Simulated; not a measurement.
# Direct or indirect: RbScS2 (R-3m)

Space group R-3m:H (No. 166). a = 3.830 Å, b = 3.830 Å, c = 22.656 Å, α = 90.00°, β = 90.00°, γ = 120.00°
| atom | site | symmetry | x | y | z |
| --- | --- | --- | --- | --- | --- |
| Rb | 3a | -3m | 0.0000 | 0.0000 | 0.0000 |
| Sc | 3b | -3m | 0.6667 | 0.3333 | 0.8333 |
| S | 6c | 3m | 0.0000 | 0.0000 | 0.7719 |

Method: PBE, independent particles, without spin-orbit coupling, line width 0.15 eV (Gaussian). The band structure gives a fundamental gap of 1.73 eV. The spectrum of vertical transitions near the edge:

```json
{"E (eV)": "1.26", "Im ε, E ∥ xy": "0.00", "Im ε, E ∥ z": "0.00"}
{"E (eV)": "1.38", "Im ε, E ∥ xy": "0.00", "Im ε, E ∥ z": "0.00"}
{"E (eV)": "1.50", "Im ε, E ∥ xy": "0.00", "Im ε, E ∥ z": "0.00"}
{"E (eV)": "1.62", "Im ε, E ∥ xy": "0.00", "Im ε, E ∥ z": "0.00"}
{"E (eV)": "1.74", "Im ε, E ∥ xy": "0.00", "Im ε, E ∥ z": "0.00"}
{"E (eV)": "1.86", "Im ε, E ∥ xy": "0.00", "Im ε, E ∥ z": "0.00"}
{"E (eV)": "1.98", "Im ε, E ∥ xy": "0.00", "Im ε, E ∥ z": "0.00"}
{"E (eV)": "2.10", "Im ε, E ∥ xy": "0.00", "Im ε, E ∥ z": "0.00"}
{"E (eV)": "2.22", "Im ε, E ∥ xy": "0.01", "Im ε, E ∥ z": "0.00"}
{"E (eV)": "2.34", "Im ε, E ∥ xy": "0.18", "Im ε, E ∥ z": "0.03"}
{"E (eV)": "2.46", "Im ε, E ∥ xy": "1.22", "Im ε, E ∥ z": "0.28"}
{"E (eV)": "2.58", "Im ε, E ∥ xy": "3.78", "Im ε, E ∥ z": "1.18"}
{"E (eV)": "2.70", "Im ε, E ∥ xy": "7.19", "Im ε, E ∥ z": "2.59"}
{"E (eV)": "2.82", "Im ε, E ∥ xy": "10.15", "Im ε, E ∥ z": "3.70"}
{"E (eV)": "2.94", "Im ε, E ∥ xy": "11.12", "Im ε, E ∥ z": "4.21"}
{"E (eV)": "3.06", "Im ε, E ∥ xy": "10.45", "Im ε, E ∥ z": "4.33"}
{"E (eV)": "3.18", "Im ε, E ∥ xy": "8.82", "Im ε, E ∥ z": "4.17"}
{"E (eV)": "3.30", "Im ε, E ∥ xy": "6.56", "Im ε, E ∥ z": "3.90"}
{"E (eV)": "3.42", "Im ε, E ∥ xy": "4.81", "Im ε, E ∥ z": "3.63"}
{"E (eV)": "3.54", "Im ε, E ∥ xy": "3.90", "Im ε, E ∥ z": "3.50"}
{"E (eV)": "3.66", "Im ε, E ∥ xy": "3.58", "Im ε, E ∥ z": "3.60"}
{"E (eV)": "3.78", "Im ε, E ∥ xy": "3.55", "Im ε, E ∥ z": "3.71"}
```

Question: Is the gap direct or indirect, and about where do vertical transitions set in?

Answer: Indirect, by the band path, whose least direct gap is 2.48 eV. The curves fit this: they stay near zero above 1.73 eV and rise only from about 2.5 eV, though a forbidden direct transition would look alike. Lines are broadened by 0.15 eV, which spreads the edge, and phonons, which would give weak absorption from the fundamental gap up, are left out.

Wall times of the underlying runs (PBE, RbScS2, 4 atoms, k-mesh 7×7×7, cutoff 420 eV), all on 4 threads of Arm Neoverse V2, shared host:

| run | dense mesh | wall time |
| --- | --- | --- |
| SCF and bands | – | 1.9 s |
| SCF and optical response | 10×10×10 | 34 s |

[Logs are printed without paths, hosts, clocks, repeated set-up lines and the standing remarks that a program may print on its own settings, such as how far it seeks lower states.]
